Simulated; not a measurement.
# The hydrogen on a lattice site H_O in Al2O3 (R-3c) at charge +1, part 2 of 2

Wanted: the geometry of H_O at charge +1 in Al2O3 (R-3c), and the states that it brings. We take a cell of 80 host atoms with 1 O taken out and 1 H put in.

Plane-wave PAW DFT, PBEsol; relaxation and single points of a defect supercell at fixed charge in a uniform background.

So far: Starting point; Geometry, PBEsol.

**3. Single point**

Level of this step: plane-wave PAW DFT, PBEsol; single point of a charged defect supercell on the structure relaxed with PBEsol.

The relaxed structure is kept and the sampling changed to a 2×2×2 shifted mesh. This run also reports how far each state near the gap is spread.

The sampling is now a 2×2×2 shifted mesh.

File qp1.point/input.yaml:

```yaml
crystal:
  checkpoint: "../qp1.relax.run"
  host: checkpoint
total_charge: 1
basis:
  ecutwfc: 420
  xc_grid: 2
hamiltonian:
  xc: pbesol
kpoints:
  mp_grid: { grid: [2, 2, 2], shift: [0.5, 0.5, 0.5] }
scf:
  occupations: { method: fermi_dirac, width: 0.01 }
  max_iter: 60
output:
  forces: true
  eigenvalues: true
  charged_corrections:
    epsilon: [3.3, 3.3, 3.26]
    static_epsilon: [9.72, 9.72, 11.81]
    defect_position: [0.625, 0.278073, 0.471927]
  eigenstates: { localisation: true }
  populations: true
  band_densities: [{ bands: [v1, v1] }, { bands: [c1, c1] }]
  write_density: true
  write_potential: true
  volumetric_format: npy
  elf: true
checkpoint:
  read: "../qp1.relax.run"
  write: "../qp1.point.run"
  compress: false
  write_wavefunctions: false
  write_every: 100000
```

Run with:

```console
dft run input.yaml --threads 8 --pin off --max-ram 22609MiB --backend cpu --events-out ev --progress --plain --runs-dir out
```

Numbers of over 12 decimals in the logs are rounded to 6 here.

The log of the run:

```text
[...]
crystal.checkpoint: the structure is that of <dir>, a `relax` run, at its step 5: its result, under pbesol at a charge of 1 e; 80 atoms read, 0 with a starting moment; crystal.structure_sha256 for this input is
[...]
Crystal: 80 atoms, lattice volume = 684.980 Å³
Basis set: ecut = 420 eV, 13367 PW (Γ), exchange–correlation on 144×144×144 points (8 copies of the dense FFT grid, shifted against one another)
Bands: 269, of which v1, the nominal top of the filled ones, is band 189 counted from 1 (188 counted from 0)
Symmetry: 1 space group operations
[...]
k-points: 4 of 8 (time reversal used)
[...]
iter 1 solved again at ethr=2.67e-7 eV; its pass at ethr=3.10e-3 eV (dr2=1.01e-3 eV) is discarded
[...]
SCF iter   6: F=-43293.348396 eV  HF=-43293.348396 eV  |F-HF|=2.29e-9  |Δ(HF+E_count)|=   2.00e-8  Δρ=1.75e-6  dr2=1.90e-8  ethr=2.65e-11  ⟨swp⟩=17.5  Hψ=7900  notcnv=0
SCF 1 converged in 6 iterations: F = -43293.348396 eV  dr2 = 1.90e-8
[...]
SCF converged after 6 iterations
Free energy (F): -43293.348396 eV
[...]
Internal energy: -43293.348396 eV  (E = F + TS)
E sigma→0 (E₀):  -43293.348396 eV
Fermi energy:    10.564538 eV
[...]
--- Forces (eV/Å), atoms counted from 1 ---
  atom   1  Al    -0.00316668     0.00120024     0.00650238
  atom   2  Al     0.01094684     0.00279606     0.01443496
  [... 13 atoms left out ...]
  atom  16  O     -0.00514388    -0.01290717    -0.00936259
  [... 1 atom left out ...]
  atom  18  O     -0.00339856     0.00906490     0.00659213
  [... 22 atoms left out ...]
  atom  41  Al    -0.00781132    -0.00817730    -0.01488524
  [... 3 atoms left out ...]
  atom  45  O      0.00592789     0.00206922    -0.00202592
  [... 3 atoms left out ...]
  atom  49  H     -0.00560317     0.00886129     0.00060700
  [... 3 atoms left out ...]
  atom  53  Al    -0.00326758     0.00062502     0.01594278
  atom  54  Al     0.00130923     0.00306307    -0.01568698
  [... 3 atoms left out ...]
  atom  58  O     -0.00572642     0.00759474    -0.00604086
  [... 21 atoms left out ...]
  atom  80  O      0.01284003    -0.00118861     0.00878033
  max |Σ_I F_I| component: 7.63e-6 eV/Å
[...]
F Makov-Payne    = n/a  (the rows are of the electrons' constant alone; dft place-levels tells what screens the charge)
[...]
--- Band table (eV) ---
[...]
[... further k-points left out ...]
--- Löwdin populations: 80 sites ---
  site symbol       q [e]
     0     Al      1.7236
     1     Al      1.7769
  [... 13 atoms left out ...]
    15      O      6.7673
  [... 1 atom left out ...]
    17      O      6.7656
  [... 22 atoms left out ...]
    40     Al      1.7768
  [... 3 atoms left out ...]
    44      O      6.7753
  [... 3 atoms left out ...]
    48      H      1.2183
  [... 3 atoms left out ...]
    52     Al      1.7373
    53     Al      1.7373
  [... 3 atoms left out ...]
    57      O      6.7656
  [... 21 atoms left out ...]
    79      O      6.7673
  spilling = 0.008047 (of n_electrons = 378.000000)
--- Band densities, each state counted as filled ---
  window                                       electrons  max residual (eV)  cut levels
  bands: [v1, v1]                               2.000000             1.6e-9           0
  bands: [c1, c1]                               2.000000             1.2e-4           0
```

The job ended after 34 s (8 threads of Arm Neoverse V2, shared host; peak memory 3.6 GiB; 4.4 min of CPU time).

Under PBEsol at a 2×2×2 shifted mesh the largest force component on this structure is 0.02 eV/Å.

States next to the filling edge at the first k-point, on the run's own zero (eigenstates.tsv). The participation number counts the atoms that a state is spread over, of 80; bands count from 0.

```
spin  band  energy (eV)  occupation  participation  largest share on  share
both   183        7.178        2.00           33.4               O27   0.07
both   184        7.206        2.00           45.4               O67   0.04
both   185        7.215        2.00           39.1               O19   0.05
both   186        7.249        2.00           35.3               O38   0.06
both   187        7.372        2.00           43.7               O66   0.04
both   188        7.376        2.00           47.0               O70   0.03
both   189       13.747        0.00           39.5               H49   0.10
both   190       14.105        0.00           16.9               H49   0.18
both   191       14.524        0.00            9.8               H49   0.25
both   192       14.995        0.00           20.6               H49   0.17
both   193       15.570        0.00           49.8               H49   0.08
```

Under PBEsol at the first k-point of a 2×2×2 shifted mesh, the highest filled state is spread over 47 of 80 atoms, and the lowest empty one, 6.37 eV above it, is spread over 39 of 80 atoms.

Valence electrons by atom (Löwdin), nearest atoms first, with the excess over far atoms of the same element, which can also hold differences between inequivalent host sites (the log counts sites from 0):

```
atom  distance from the centre (Å)  electrons  excess
 H49                          0.11      1.218       -
Al41                          1.97      1.777   0.050
 Al2                          1.97      1.777   0.050
Al53                          2.07      1.737   0.011
Al54                          2.08      1.737   0.011
 O80                          2.46      6.767  -0.007
 O16                          2.46      6.767  -0.007
 O18                          2.59      6.766  -0.008
```

Smooth density of the highest filled band in the ac plane at fractional y = 0.278, through the centre, with atoms of Al and O and H within 0.45 Å of it.

Ten steps, logarithmic in the rise over the least value, from '0' (0.00 × 1e-2 Å⁻³) to '9' (4.14 × 1e-2 Å⁻³), each cell a mean:
```
01599410137863102796201368752
00268741023543101488631245541
00135542101211000246542013320
22212222000000111112321000001
34431000000011233321000011112
13543100001111123431000011111
01454200001110102442000001110
00234200000000001232100000000
00011112221000000111012320000
13321012565300011110024553100
25664102478630123331014787410
14897200268852134554201588631
01588410136652024676421256531
00379741124442002466431134420
00136653101221000234332012210
11112332100000001011111100000
23321110011111112210000110001
12442000011111113431000011101
01343100001110002442000011110
00133100000000000232101001110
00011111221000000001123321000
12210012454210023210125664200
14553102588631135642014798520
14786200379963126983102599741
```
Columns run along a (10.3 Å), rows up along c (10.3 Å). Atoms in or near the plane, at fractional coordinates: Al at (0.32, 0.32), O at (0.38, 0.03), O at (0.12, 0.47), Al at (0.32, 0.82), O at (0.38, 0.53), O at (0.13, 0.97), Al at (0.83, 0.32), O at (0.87, 0.03), H at (0.62, 0.46), Al at (0.82, 0.82), O at (0.87, 0.53), O at (0.62, 0.97).

Smooth density of the lowest empty band in the ac plane at fractional y = 0.278, through the centre, with atoms of Al and O and H within 0.45 Å of it.

Values in Å⁻³, 13 rows by 16 columns, each cell a mean:
```
0.00 0.00 0.01 0.00 0.00 0.00 0.00 0.00 0.00 0.00 0.01 0.00 0.00 0.00 0.00 0.00
0.00 0.00 0.00 0.00 0.00 0.00 0.00 0.00 0.00 0.00 0.00 0.00 0.00 0.00 0.00 0.00
0.00 0.00 0.00 0.00 0.00 0.00 0.00 0.00 0.00 0.00 0.00 0.00 0.00 0.00 0.00 0.00
0.00 0.00 0.00 0.00 0.00 0.00 0.00 0.00 0.00 0.00 0.00 0.00 0.00 0.00 0.00 0.00
0.00 0.00 0.00 0.00 0.00 0.00 0.01 0.02 0.01 0.01 0.01 0.00 0.00 0.00 0.00 0.00
0.00 0.00 0.00 0.01 0.00 0.02 0.02 0.06 0.06 0.01 0.04 0.03 0.00 0.01 0.01 0.01
0.00 0.02 0.02 0.00 0.01 0.02 0.04 0.05 0.13 0.05 0.04 0.11 0.04 0.04 0.01 0.01
0.00 0.00 0.01 0.00 0.00 0.00 0.00 0.01 0.05 0.05 0.02 0.14 0.17 0.03 0.00 0.00
0.00 0.00 0.00 0.00 0.00 0.00 0.00 0.00 0.00 0.01 0.00 0.04 0.11 0.04 0.01 0.00
0.00 0.00 0.00 0.00 0.00 0.00 0.00 0.00 0.00 0.00 0.00 0.00 0.02 0.02 0.00 0.00
0.00 0.00 0.00 0.00 0.00 0.00 0.00 0.00 0.00 0.00 0.00 0.00 0.00 0.00 0.00 0.00
0.00 0.00 0.00 0.00 0.00 0.00 0.00 0.00 0.00 0.00 0.00 0.00 0.00 0.00 0.00 0.00
0.00 0.00 0.00 0.00 0.00 0.00 0.00 0.00 0.00 0.00 0.00 0.00 0.00 0.00 0.00 0.00
```
Columns run along a (10.3 Å), rows up along c (10.3 Å). Atoms in or near the plane, at fractional coordinates: Al at (0.32, 0.32), O at (0.38, 0.03), O at (0.12, 0.47), Al at (0.32, 0.82), O at (0.38, 0.53), O at (0.13, 0.97), Al at (0.83, 0.32), O at (0.87, 0.03), H at (0.62, 0.46), Al at (0.82, 0.82), O at (0.87, 0.53), O at (0.62, 0.97).

ELF in the ac plane at fractional y = 0.278, through the centre, with atoms of Al and O and H within 0.45 Å of it. It is the smooth field of the valence electrons, not physical close to the nuclei.

Ten even steps from '0' (0.09 × 1e-1) to '9' (9.99 × 1e-1), each cell a mean:
```
26744752378875147636732588863
12676885147764114777862267752
00146786102331001367873013321
22102454100011122013442000011
56520011000012456410010000013
57763000001221367751000012212
25786200001221147874100001221
02466200000011114674100000110
00122112320000001232112210000
13432014665200011111136653100
46776214787741146752136887511
47767622677874259997325777751
26744752378875238999732688862
02676885147764114899962367752
00146786102321001268973013321
22102453000011222112432000011
56530001000012456410000000013
57763000001221367751000012212
25786200001221146874000001221
02466200000011013564100000111
00122112210000001121123210000
13431014664200124431136663100
46776214787631257774136787521
47767622677873267677414777851
```
Columns run along a (10.3 Å), rows up along c (10.3 Å). Atoms in or near the plane, at fractional coordinates: Al at (0.32, 0.32), O at (0.38, 0.03), O at (0.12, 0.47), Al at (0.32, 0.82), O at (0.38, 0.53), O at (0.13, 0.97), Al at (0.83, 0.32), O at (0.87, 0.03), H at (0.62, 0.46), Al at (0.82, 0.82), O at (0.87, 0.53), O at (0.62, 0.97).

From the caveats of place-levels on the PBEsol run of this state at a 2×2×2 shifted mesh, each cut to its opening words:

- charge +1: it parts from the run at its places by a charge that spreads by about 2.1 Å along one vector (1.4 Å or more is wide), by its potential at epsilon [3.3, 3.3, [...]

**4. Results**

| Item | Value |
| --- | --- |
| charge | +1 |
| total moment | none, the run has no spin polarisation |
| energy gained in the first finished relaxation of this state as set up | 2.89 eV, from the randomly displaced start |
| largest displacement from the ideal sites | 0.11 Å |
| neighbours of H49 | Al 1.92, Al 1.92, Al 2.16, Al 2.16, O 2.56, O 2.56, O 2.62, O 2.62 Å |
| move of H49 off its site | 0.10 Å |
| highest filled state at the first k-point | spread over 47 of 80 atoms |
| lowest empty state at the first k-point | 6.37 eV above it, spread over 39 of 80 atoms |

What this shows: At charge +1 the cell relaxes by 2.89 eV from its start (a figure that depends in part on that start) in its first finished relaxation; after the last one (PBEsol) atoms stand up to 0.11 Å from the ideal sites; at the first k-point the highest filled state is spread over 47 of 80 atoms and the lowest empty one lies 6.37 eV above it. place-levels (PBEsol) holds charge +1 at 0 μB, and puts (+2/+1) at 0.00 eV (with band filling) and (+1/0) at 5.76 eV above the valence top, with a gap of 6.03 eV. The energy fell by 2.891 eV from the randomly displaced start; against the sites as typed, Al41 ends farthest off, by 0.11 Å, once the mean shift is taken out. Against a neutral run at the same places, place-levels reads the difference in charge as wide (2.09 Å where it is widest against the cell, wide from 1.36 Å); the carrier so read can be that of either run. Keep in mind: PBEsol makes the gap too small and tends to spread out bound carriers.

[Logs are printed without paths, hosts, clocks, repeated set-up lines and the standing remarks that a program may print on its own settings, such as how far it seeks lower states.]

[Hosts, paths, dates, database ids (printed as entryN), source tags and the programs' standing remarks are cut or masked in the printed files.]

[A defect's name tells the site on which it was built; relaxed atoms can leave that site.]

[For some hosts the program warned that the k-mesh of the response run may be too coarse for force constants and the static dielectric constant; such warnings are not shown here.]
